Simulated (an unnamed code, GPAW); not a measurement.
**MoSeS (model structure): second-harmonic generation and kin**

Wanted: χ(2) of MoSeS (model structure) below and across the gap. The structure is a model built here, which may or may not match a known phase. The cell is first relaxed with the unnamed code.

Program: GPAW 26.7.0. Level of theory: DFT, LDA, plane-wave PAW (GPAW data sets), scalar-relativistic, independent-particle second-harmonic generation. Results are calculated unless marked as measured.

## (1) Set-up

The cell holds 3 atoms: 1 Mo, 1 Se and 1 S. Cell: a = 3.277 Å, b = 3.277 Å, c = 30.191 Å, α = 90.0°, β = 90.0°, γ = 60.0°. The S of the upper face replaced by Se in a single layer of MoS2. Vacuum lies along c. The height across the vacuum is the one that the program set for its solve, not the one typed.

## (2) Relaxation

The structure was built or cut out here, so it is relaxed before any spectrum is computed.

This step: DFT, LDA, plane-wave PAW, default files, scalar-relativistic, relaxation (unnamed code).

input.yaml reads:

```yaml
crystal:
  lattice:
    - [3.2771978011, 0.0, 0.0]
    - [1.6385989006, 2.838136549, 0.0]
    - [0.0, 0.0, 19.08115]
  atoms:
    - { symbol: Mo, position: [0.6666666667, 0.6666666667, 0.50016713] }
    - { symbol: Se, position: [0.0, 0.0, 0.58373247] }
    - { symbol: S, position: [0.0, 0.0, 0.41626753] }
  periodic: [true, true, false]
kpoints:
  mp_grid: { grid: [8, 8, 1] }
scf:
  occupations: { method: fermi_dirac, width: 0.05 }
hamiltonian:
  xc: lda
output:
  forces: true
  stress: true
  write_density: true
  write_potential: true
  elf: true
  volumetric_format: npy
relax:
  f_tol: 0.02
  max_steps: 50
  cell: {}
```

Launch:

```
dft run input.yaml --threads 1 --pin off --max-ram 4096MiB --backend cpu --events-out ev --progress --plain --runs-dir out
```

Numbers of over 12 decimals in the logs are rounded to 6 here.

Log:

```text
[...]
cell:  # Å, volume = 264.6774 Å³
    - [3.181672, -2.8026090393433715e-11, 0]
    - [1.590836, 2.755409, 0]
    - [0, 0, 30.190847279762]
  atoms:
    - { symbol: Mo, position: [0.666667, 0.666667, 0.314153] }
    - { symbol: Se, position: [-7.513348594559031e-19, -1.4626854739928925e-17, 0.370124] }
    - { symbol: S, position: [-4.828153134948697e-19, -1.4542841366826354e-17, 0.263856] }
[key lines of the parts left out:]
SCF converged after 8 iterations
Free energy (F): -11098.081879 eV
Fermi energy:    -5.024284 eV
P = ½ c Tr σ = -0.0099 N/m
```

Wall time 23 s (1 thread of Intel Xeon Platinum 8488C (Sapphire Rapids), shared host); peak memory 0.5 GiB.

With the open boundary the program solves in a cell lengthened to 30.2 Å along the normal; volumes below are of that cell.

Step by step:

| step | energy less that of the first step (eV) | largest force component (eV/Å) | volume (Å³) |
| --- | --- | --- | --- |
| 1 | 0.0000 | 2.3933 | 280.81 |
| 2 | -0.1684 | 1.1583 | 261.09 |
| 3 | -0.1955 | 0.0688 | 265.37 |
| 4 | -0.1959 | 0.0044 | 264.68 |
| 5* | -0.1955 | 0.0046 | 264.68 |

Relaxation steps marked * repeat the geometry before them on a plane-wave basis chosen anew for their cell, so energy and pressure can jump there.

Forces are held to the 6 operations that the run works with; a distortion that breaks them can't arise in this run.

| cell as run | before | after | change |
| --- | --- | --- | --- |
| a (Å) | 3.277 | 3.182 | -2.9 % |
| b (Å) | 3.277 | 3.182 | -2.9 % |

The atoms that moved most (Å, along periodic axes as changes of fractional coordinates times the final cell, across vacuum about the mean position):

| atom | dx | dy | dz | length |
| --- | --- | --- | --- | --- |
| Mo1 | 0.000 | 0.000 | -0.059 | 0.059 |
| Se2 | 0.000 | 0.000 | 0.036 | 0.036 |
| S3 | 0.000 | 0.000 | 0.023 | 0.023 |

Final coordinates:

```xyz
3
Lattice="3.1817 0.0000 0.0000 1.5908 2.7554 0.0000 0.0000 0.0000 30.1908" Properties=species:S:1:pos:R:3
Mo    3.1817    1.8369    9.4845
Se    0.0000    0.0000   11.1743
S     0.0000    0.0000    7.9660
```

The relaxation ends with a largest force component of 0.0046 eV/Å.

## (3) Ground state

The self-consistent density comes first; it also tells whether there is a gap, which decides the occupations and the need for a Drude term.

This step: DFT, LDA, plane-wave PAW (GPAW data sets), scalar-relativistic, ground state (GPAW 26.7.0).

The cell differs from the one that the last finished run ended in (c 30.191 → 19.081 Å).

gs.py reads:

```python
from ase import Atoms
from ase.dft.bandgap import bandgap
from gpaw import GPAW, PW, FermiDirac

atoms = Atoms(['Mo', 'Se', 'S'],
              cell=[[3.181672250579, 0.000000000000, 0.000000000000],
                    [1.590836125290, 2.755408995518, 0.000000000000],
                    [0.000000000000, 0.000000000000, 19.081150000000]],
              scaled_positions=[[0.666666666667, 0.666666666667, 0.495511252500],
                                [1.000000000000, 1.000000000000, 0.584070136700],
                                [1.000000000000, 1.000000000000, 0.415929863300]],
              pbc=[True, True, False])
atoms.calc = GPAW(mode=PW(500), xc='LDA', kpts={'size': (8, 8, 1), 'gamma': True},
                  occupations=FermiDirac(0.05), maxiter=150, txt='gs.txt')
print('energy (eV)', atoms.get_potential_energy())
print('Fermi level (eV)', atoms.calc.get_fermi_level())
print('valence electrons', atoms.calc.get_number_of_electrons())
print('gap (eV)', bandgap(atoms.calc, output=None)[0])
print('direct gap (eV)', bandgap(atoms.calc, direct=True, output=None)[0])
atoms.calc.write('gs.gpw')
```

Launch:

```
OMP_NUM_THREADS=1 python gs.py
```

Log:

```text
__  _  _
 | _ |_)|_||  |
 |__||  | ||/\| - 26.7.0

Versions:
  Python: 3.12.14
  ASE:    3.29.0
  Numpy:  2.5.5
  Scipy:  1.18.1
  Libxc:  7.0.0

Input parameters:
  mode=PW(ecut=500.0),
  kpts=MonkhorstPack(size=(8, 8, 1), gamma=True),
  maxiter=150,
  occupations=Occupations(name='fermi-dirac', width=0.05, fixmagmom=False),
  xc=XC(name='LDA')

Diagonalizing LCAO Hamiltonian
Converting LCAO to pw mode

            Se
[...]
|         18 |         4.343 |     0.000 |
|         19 |         4.738 |     0.000 |

Gap: 1.946 eV
Transition (v -> c):
  (s=0, k=0, n=12, [0.00, 0.00, 0.00]) -> (s=0, k=5, n=13, [0.38, 0.25, 0.00])
Direct/indirect transitions are different
Direct gap: 1.999 eV
Transition at: (s=0, k=4, n=12, [0.38, -0.25, 0.00])
vacuum-level: 4.534  # V

--- standard output ---
energy (eV) -23.803821
Fermi level (eV) -0.496840
valence electrons 26.0
gap (eV) 1.945980
direct gap (eV) 1.999239
[key lines of the parts left out:]
Converged in 12 steps
Free energy:     -23.803821
dipole moment: (13.860248, -17.324010, 0.048764)  # |e|*Ang
```

This step gave:

* energy: -23.80 eV
* Fermi energy: -0.4968 eV
* gap on the k-mesh: 1.946 eV
* direct gap on the mesh: 1.999 eV
* electrons: 26

There is a gap, 1.95 eV on this mesh (points off the mesh can give less).

## (4) Momentum matrix elements

Second-order sums need momentum matrix elements between all pairs of bands on a mesh that isn't folded by the point group.

This step: DFT, LDA, plane-wave PAW (GPAW data sets), scalar-relativistic, bands at fixed density, momentum matrix elements (GPAW 26.7.0).

nlo.py reads:

```python
from ase.dft.bandgap import bandgap
from gpaw import GPAW, FermiDirac
from gpaw.nlopt.matrixel import make_nlodata

calc = GPAW('gs.gpw').fixed_density(kpts={'size': (24, 24, 1), 'gamma': True}, nbands=32, convergence={'bands': 26},
                                    occupations=FermiDirac(0.001), symmetry={'point_group': False, 'time_reversal': True}, txt='nlo.txt')
print('gap (eV)', bandgap(calc, output=None)[0])
print('direct gap (eV)', bandgap(calc, direct=True, output=None)[0])
print('top band over the Fermi level (eV)', min(calc.get_eigenvalues(kpt=k)[25] for k in range(len(calc.get_ibz_k_points()))) - calc.get_fermi_level())
calc.write('nlo.gpw', mode='all')
make_nlodata('nlo.gpw', ni=0, nf=26).write('mml.npz')
```

Launch:

```
OMP_NUM_THREADS=1 python nlo.py
```

Log:

```text
Diagonalizing LCAO Hamiltonian
Converting LCAO to pw mode
convergence criteria:
- Maximum integral of absolute [eigenst]ate change: 4e-08 eV^2 / valence electron
maximum number of iterations: 150

SCF iterations
|iter     |      energy | eigst |  dens |
|iter:   1||             | +2.30 |       |
|iter:   2||             | +1.07 |       |
|iter:   3||             | +0.19 |       |
[...]
|iter:   9||             | -6.04 |       |
|iter:  10||             | -6.92 |       |
|iter:  11||             | -7.46c|       |
SCF steps: 11
  __  _  _
 | _ |_)|_||  |
[...]
Versions:
  Python: 3.12.14
  ASE:    3.29.0
  Numpy:  2.5.5
  Scipy:  1.18.1
  Libxc:  7.0.0

Input parameters:
  mode=PW(ecut=500.0),
  convergence={'bands': 26},
  gpts=array([ 18,  18, 100]),
  kpts=MonkhorstPack(size=(24, 24, 1), gamma=True),
  maxiter=150,
  nbands=32,
  occupations=Occupations(name='fermi-dirac', width=0.001, fixmagmom=False),
  parallel={},
  symmetry=Symmetry(point_group=False),
  xc=XC(name='LDA')

--- standard output ---
gap (eV) 1.736678
direct gap (eV) 1.736678
top band over the Fermi level (eV) 9.957265
Calculating momentum matrix elements for spin channel 0.
```

Numbers from this step:

| Quantity | Value |
| --- | --- |
| direct gap on the mesh | 1.737 eV |

## (5) Second-harmonic generation

The second-order response, which needs sums over three bands.

This step: DFT, LDA, plane-wave PAW (GPAW data sets), scalar-relativistic, independent-particle second-harmonic generation (GPAW 26.7.0).

shg.py reads:

```python
import numpy as np
from gpaw.mpi import world
from gpaw.nlopt.basic import NLOData
from gpaw.nlopt.shg import get_shg

nlodata = NLOData.load('mml.npz', comm=world)
w = np.linspace(0.05, 6, 121)
for pol in ['xxy', 'xxz', 'zxx', 'zzz']:
    x = get_shg(nlodata, freqs=w, eta=0.05, pol=pol, eshift=0, gauge='lg', out_name=f'shg_{pol}.npy')
    np.savetxt(f'shg_{pol}.txt', np.c_[w, x[1].real * 1e12, x[1].imag * 1e12], fmt='%.5g', header='eV, Re and Im chi(2) in pm/V')
```

Launch:

```
OMP_NUM_THREADS=1 python shg.py
```

Log:

```text

--- standard output ---
Calculating SHG spectrum (in 1 cores).
Calculation in the lg gauge for element xxy.

Calculating SHG spectrum (in 1 cores).
Calculation in the lg gauge for element xxz.

Calculating SHG spectrum (in 1 cores).
Calculation in the lg gauge for element zxx.

Calculating SHG spectrum (in 1 cores).
Calculation in the lg gauge for element zzz.
```

This step gave:

- largest chi(2) component at low energy: 103.3 nm pm/V
- largest chi(2) at a resonance: 872.8 nm pm/V

Table of |χ(2)(−2ω;ω,ω)| by pump photon energy; values in nm pm/V:

| pump photon energy (eV) | xxy | xxz | zxx | zzz |
| --- | --- | --- | --- | --- |
| 0.25 | 111 | 4.55 | 16.6 | 5.63 |
| 0.50 | 143 | 5.62 | 17.7 | 5.83 |
| 0.75 | 257 | 10.1 | 20.8 | 6.29 |
| 1.00 | 359 | 17.7 | 22.3 | 7.86 |
| 1.25 | 597 | 47.2 | 72.0 | 8.03 |
| 1.50 | 511 | 47.3 | 80.3 | 44.7 |
| 1.75 | 759 | 88.5 | 147 | 69.9 |
| 2.00 | 606 | 60.2 | 142 | 39.5 |
| 2.25 | 424 | 71.2 | 123 | 38.2 |
| 2.50 | 820 | 111 | 293 | 57.0 |
| 2.75 | 516 | 224 | 212 | 78.2 |
| 3.00 | 293 | 182 | 50.8 | 121 |
| 3.25 | 264 | 52.6 | 265 | 79.7 |
| 3.50 | 222 | 73.5 | 149 | 70.3 |
| 3.75 | 133 | 37.8 | 78.3 | 43.2 |
| 4.00 | 67.8 | 95.5 | 36.6 | 22.9 |
| 4.25 | 100 | 160 | 77.4 | 55.8 |
| 4.50 | 55.9 | 91.8 | 49.7 | 105 |
| 4.75 | 23.9 | 40.9 | 86.2 | 48.7 |
| 5.00 | 36.4 | 99.8 | 151 | 111 |
| 5.25 | 21.9 | 19.0 | 156 | 114 |
| 5.50 | 73.1 | 102 | 68.1 | 34.4 |
| 5.75 | 22.0 | 60.2 | 86.8 | 6.45 |
| 6.00 | 34.3 | 84.5 | 32.3 | 5.39 |

## (6) Shift current

The shift current is the intrinsic part of the bulk photovoltaic effect.

This step: DFT, LDA, plane-wave PAW (GPAW data sets), scalar-relativistic, independent-particle shift current (GPAW 26.7.0).

shift.py reads:

```python
import numpy as np
from gpaw.mpi import world
from gpaw.nlopt.basic import NLOData
from gpaw.nlopt.shift import get_shift

nlodata = NLOData.load('mml.npz', comm=world)
w = np.linspace(0.0, 8, 121)
for pol in ['xxy', 'xxz', 'zxx', 'zzz']:
    x = get_shift(nlodata, freqs=w, eta=0.1, pol=pol, eshift=0, Etol=0.01, out_name=f'shift_{pol}.npy')
    np.savetxt(f'shift_{pol}.txt', np.c_[w, x[1].real * 1e6], fmt='%.5g', header='eV, sigma in uA/V^2')
```

Launch:

```
OMP_NUM_THREADS=1 python shift.py
```

Log:

```text

--- standard output ---
Calculating shift current (in 1 cores).
Calculation for element xxy.

Calculating shift current (in 1 cores).
Calculation for element xxz.

Calculating shift current (in 1 cores).
Calculation for element zxx.

Calculating shift current (in 1 cores).
Calculation for element zzz.
```

This step gave:

```
largest shift conductivity in size : 174.7 nm uA/V²
```

Shift-current conductivity against photon energy; values in nm uA/V²:

| photon energy (eV) | xxy | xxz | zxx | zzz |
| --- | --- | --- | --- | --- |
| 0.0 | 0 | 0 | 0 | 0 |
| 0.5 | 0.290 | -7.4e-4 | 0.0124 | -1.3e-4 |
| 1.0 | 0.751 | -0.00702 | 0.0300 | -5.9e-4 |
| 1.5 | 2.31 | -0.0654 | 0.0422 | -0.00335 |
| 2.0 | 11.3 | -0.625 | 0.0617 | -0.0579 |
| 2.5 | 31.4 | -0.387 | 6.98 | -0.151 |
| 3.0 | 157 | 2.09 | 3.27 | 1.72 |
| 3.5 | 14.8 | -3.26 | -0.467 | -0.729 |
| 4.0 | 13.1 | 2.68 | -6.41 | -1.86 |
| 4.5 | 5.90 | 11.1 | -3.55 | -2.97 |
| 5.0 | -4.82 | 2.35 | -0.790 | 3.49 |
| 5.5 | -6.70 | 8.84 | 0.730 | -2.82 |
| 6.0 | -4.72 | 9.15 | 2.09 | -1.89 |
| 6.5 | 1.97 | 0.744 | 1.55 | 1.80 |
| 7.0 | 4.82 | -2.37 | 1.04 | 1.15 |
| 7.5 | -1.38 | 0.417 | 1.93 | 3.30 |
| 8.0 | 0.412 | 3.79 | 1.28 | 0.399 |

## (7) Scissors in SHG of 1 eV

A scissors shift moves all empty bands up rigidly, as a cheap stand-in for the quasiparticle correction.

This step: DFT, LDA, plane-wave PAW (GPAW data sets), scalar-relativistic, independent-particle second-harmonic generation (GPAW 26.7.0).

shg.py reads:

```python
import numpy as np
from gpaw.mpi import world
from gpaw.nlopt.basic import NLOData
from gpaw.nlopt.shg import get_shg

nlodata = NLOData.load('mml.npz', comm=world)
w = np.linspace(0.05, 6, 121)
for pol in ['xxy', 'xxz']:
    x = get_shg(nlodata, freqs=w, eta=0.2, pol=pol, eshift=1, gauge='lg', out_name=f'shg_{pol}.npy')
    np.savetxt(f'shg_{pol}.txt', np.c_[w, x[1].real * 1e12, x[1].imag * 1e12], fmt='%.5g', header='eV, Re and Im chi(2) in pm/V')
```

Launch:

```
OMP_NUM_THREADS=1 python shg.py
```

Log:

```text

--- standard output ---
Calculating SHG spectrum (in 1 cores).
Calculation in the lg gauge for element xxy.

Calculating SHG spectrum (in 1 cores).
Calculation in the lg gauge for element xxz.
```

Numbers from this step:

```
largest chi(2) component at low energy : 43.50 nm pm/V
largest chi(2) at a resonance          : 289.7 nm pm/V
```

The |χ(2)(−2ω;ω,ω)| by pump photon energy; values in nm pm/V:

| pump photon energy (eV) | xxy | xxz |
| --- | --- | --- |
| 0.2 | 44.5 | 1.78 |
| 0.4 | 47.7 | 1.91 |
| 0.6 | 53.9 | 2.14 |
| 0.8 | 64.8 | 2.51 |
| 1.0 | 84.0 | 3.13 |
| 1.2 | 120 | 4.13 |
| 1.4 | 169 | 4.34 |
| 1.6 | 199 | 1.24 |
| 1.8 | 236 | 10.8 |
| 2.0 | 224 | 21.4 |
| 2.2 | 232 | 32.4 |
| 2.4 | 282 | 36.1 |
| 2.6 | 288 | 36.3 |
| 2.8 | 272 | 32.3 |
| 3.0 | 251 | 23.0 |
| 3.2 | 260 | 8.45 |
| 3.4 | 261 | 30.3 |
| 3.6 | 227 | 43.1 |
| 3.8 | 183 | 39.6 |
| 4.0 | 129 | 36.8 |
| 4.2 | 91.4 | 36.2 |
| 4.4 | 71.7 | 46.6 |
| 4.6 | 68.6 | 49.0 |
| 4.8 | 73.1 | 47.9 |
| 5.0 | 67.4 | 39.1 |
| 5.2 | 67.6 | 40.2 |
| 5.4 | 63.4 | 45.1 |
| 5.6 | 39.0 | 36.1 |
| 5.8 | 13.6 | 24.0 |
| 6.0 | 21.0 | 9.02 |

The low-energy χ(2) xxy goes from 103 to 43.5 nm pm/V.

## (8) Summary of results

| Item | Value |
| --- | --- |
| largest chi(2) component at low energy (second-harmonic generation, xxy) | 103 nm pm/V |
| largest shift conductivity in size (shift current) | 175 nm uA/V² |
| largest chi(2) component at low energy (scissors in SHG of 1 eV, xxy) | 43.5 nm pm/V |

χ(2) at low energy, read on the largest component that both runs hold, moves in “scissors in SHG of 1 eV” (-58 %). The largest component at low energy is 103 nm pm/V; the highest resonance of the components run reaches 873 nm pm/V on the program's fine grid, a height that hangs on mesh and broadening. Heights and fine structure depend on the k-mesh and the broadening typed. These are independent-particle sums without local fields or excitons; the scissors shift is typed, and χ(2) falls as the gap grows. The scripts print values over the cell's volume; the tables give them times the cell height, 1.91 nm.

[Machine, clock and banner lines and Python warnings are left out of the logs.]

[Logs are printed without paths, hosts, clocks, repeated set-up lines and the standing remarks that a program may print on its own settings, such as how far it seeks lower states.]

[Hosts, paths, dates, database ids (printed as entryN), source tags and the programs' standing remarks are cut or masked in the printed files.]
